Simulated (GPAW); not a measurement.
**How the form of the self-energy moves the gap of P2Ru (Pnnm)**

Aim: compare treatments of exchange, screening and correlation for the gap of P2Ru (Pnnm).

Program: GPAW 26.7.0. Level of theory: LDA and many-body steps on it, plane waves. Results are calculated unless marked as measured.

Report form: the programs' logs are mostly left out.

### 1. Set-up

The structure is orthorhombic, space group Pnnm (No. 58). The conventional cell has a = 5.117 Å, b = 5.891 Å, c = 2.871 Å, α = 90.00°, β = 90.00°, γ = 90.00°. Nearest to P lie 1 P at 2.23 Å and 3 Ru at 2.35 to 2.37 Å. Nearest to Ru lie 6 P at 2.35 to 2.37 Å. Farther neighbours are not listed.

Structure file:

```
P Ru
1.0
     5.11690    0.00000    0.00000
     0.00000    5.89150    0.00000
     0.00000    0.00000    2.87090
P Ru
4 2
Direct
  0.16170 0.37270 0.00000
  0.83830 0.62730 0.00000
  0.66170 0.12730 0.50000
  0.33830 0.87270 0.50000
  0.00000 0.00000 0.00000
  0.50000 0.50000 0.50000
```

The cell and positions come from the Crystallography Open Database and are kept as given unless a step says otherwise.

### 2. Empty states on the mesh, 4×4×6 mesh, 112 bands

This step: GPAW 26.7.0; DFT, LDA, plane waves, PAW.

The sums over transitions need many empty states on a uniform mesh; this step solves for them.

run.py

```python
import json
import numpy as np
from gpaw.mpi import world
from gpaw import GPAW

calc = GPAW('gs.gpw').fixed_density(kpts={'size': (4, 4, 6), 'gamma': True},
    nbands=130,
    convergence={'bands': 112},
    txt='nscf.txt')
calc.write('full.gpw', mode='all')
res = {}
kpts = calc.get_ibz_k_points()
res['kpts'] = kpts
res['eigenvalues'] = [calc.get_eigenvalues(kpt=k) for k in range(len(kpts))]
res['n_electrons'] = calc.get_number_of_electrons()

if world.rank == 0:
    with open('result.json', 'w') as f:
        json.dump(res, f, default=lambda x: x.tolist())
```

The run is started by

```sh
$ mpirun -n 4 gpaw python run.py
```

It took 63 s on 4 MPI ranks of Arm Neoverse V1, shared host; peak memory 0.93 GiB; 4.2 min of CPU time.

This step gave:

- gap: 0.5268 eV
- k of the valence top: 0, 0.5, 0.5
- k of the conduction bottom: 0, 0, 0.1667
- least direct gap: 1.167 eV
- k points computed: 40
- lowest point of the top converged band, above the valence top: 45.32 eV

On this mesh the gap is 0.527 eV.

### 3. G0W0, Godby-Needs plasmon pole

G0W0 replaces the xc potential by the self-energy, built once from these orbitals. Only a window of levels is corrected, while the sums run over the empty bands that the input names.

This step: G0W0 with a vertex from the rALDA kernel on LDA, plane waves, PAW.

run.py

```python
import json
import numpy as np
from gpaw.mpi import world
from gpaw.response.g0w0 import G0W0

gw = G0W0('full.gpw',
    filename='gw',
    kpts=[0, 1, 5, 11],
    bands=(24, 28),
    ecut=65,
    nbands=102,
    integrate_gamma='WS',
    ppa=True,
    xc='rALDA',
    fxc_mode=None,
    fxc_modes=['GWP', 'GWS', 'GWG'],
    do_GW_too=True)
gw.calculate()
res = {mode: {k: v for k, v in r.items() if k != 'sigma_eskwn'}
       for mode, r in gw.all_results.items()}

if world.rank == 0:
    with open('result.json', 'w') as f:
        json.dump(res, f, default=lambda x: x.tolist())
```

The run is started by

```sh
$ mpirun -n 4 gpaw python run.py
```

The job ended after 10 min (4 MPI ranks; peak memory 2.7 GiB).

This step gave:

| Quantity | Value |
| --- | --- |
| gap with the vertex in the polarisability | 0.6501 eV |
| gap with the vertex in the self-energy | 0.9044 eV |
| gap with the vertex in both | 0.8223 eV |
| G0W0 gap on the mesh | 0.7457 eV |
| least direct G0W0 gap on the computed points | 1.281 eV |
| Z at the valence top | 0.7650 |
| Z at the conduction bottom | 0.7839 |
| starting gap on the mesh | 0.5268 eV |
| k of the valence top | 0, 0, 0 |
| k of the conduction bottom | 0, 0, 0.1667 |

The gap on the mesh goes from 0.53 eV to 0.75 eV, a correction of +0.22 eV.

### 4. G0W0 with rALDA vertex

run.py: that of step 3 with these lines changed.

```diff
@@ -9,4 +9,4 @@
     bands=(24, 28),
-    ecut=65,
-    nbands=102,
+    ecut=39,
+    nbands=47,
     integrate_gamma='WS',
@@ -14,5 +14,3 @@
     xc='rALDA',
-    fxc_mode=None,
-    fxc_modes=['GWP', 'GWS', 'GWG'],
-    do_GW_too=True)
+    fxc_mode='GWG')
 gw.calculate()
```

The run is started by

```sh
$ mpirun -n 4 gpaw python run.py
```

Wall time 2.9 min (4 MPI ranks); peak memory 1.8 GiB.

Numbers from this step:

| Property | Result |
| --- | --- |
| quasiparticle gap on the mesh | 1.031 eV |
| least direct quasiparticle gap on the computed points | 1.458 eV |
| Z at the valence top | 0.8110 |
| Z at the conduction bottom | 0.7872 |
| starting gap on the mesh | 0.5268 eV |
| k of the valence top | 0, 0.5, 0.5 |
| k of the conduction bottom | 0, 0, 0.1667 |

Against G0W0 in GPAW (4×4×6 mesh, 102 bands, screening to 65 eV, Godby-Needs plasmon pole), the gap moves by +0.285 eV.

### 5. Side by side

Times are wall times on 4 MPI ranks of Arm Neoverse V1, shared host, good to a factor of about two.

| run | mesh | bands | screening cutoff (eV) | DFT gap (eV) | gap on the mesh (eV) | direct (eV) | time |
| --- | --- | --- | --- | --- | --- | --- | --- |
| G0W0, Godby-Needs plasmon pole | 4×4×6 | 102 | 65 | 0.527 | 0.746 | 1.281 | 10 min |
| G0W0 with rALDA vertex | 4×4×6 | 47 | 39 | 0.527 | 1.031 | 1.458 | 2.9 min |

### 6. Summary of results

| Item | Value |
| --- | --- |
| G0W0, Godby-Needs plasmon pole | 0.746 eV |
| G0W0 with rALDA vertex | 1.031 eV |
| known limits | not at the basis limit; no spin polarisation; d states lean on the start; no spin-orbit coupling; coarse k mesh |

In words: G0W0 with rALDA vertex: +0.285 eV against G0W0, Godby-Needs plasmon pole, at other bands or cutoff, so not like for like. With the rALDA kernel as a vertex the gap is 0.65 eV (in the polarisability), 0.90 eV (in the self-energy) and 0.82 eV (in both), against 0.75 eV without. Bands and cutoff are finite, so the gap is not at the basis limit. The miss can reach some tenths of an eV and take either sign; the mesh is an error of its own. These stock PAW sets were not made for GW. The 4×4×6 mesh is coarse for this cell, which bears on the long-range parts of exchange and screening. Mesh or cutoff lie under what a gap needs, so these runs test behaviour and cost; their gaps are not to be quoted. The runs have no spin polarisation. For a closed low-spin shell that is the natural state; where a d or f shell is open it is a constraint, and the gap is then not the crystal's own. With d states at the gap, one-shot GW leans hard on its start. The many-body steps are scalar-relativistic: spin-orbit coupling is not in them.

[Paths, hosts, dates, memory and timing lines, banners, echoed tables and standing remarks are left out of the program output.]

[Logs are printed without paths, hosts, clocks, repeated set-up lines and the standing remarks that a program may print on its own settings, such as how far it seeks lower states.]

[Runs of the session that timed out or met a known fault of the program may be left out.]

[Hosts, paths, dates, database ids (printed as entryN), source tags and the programs' standing remarks are cut or masked in the printed files.]
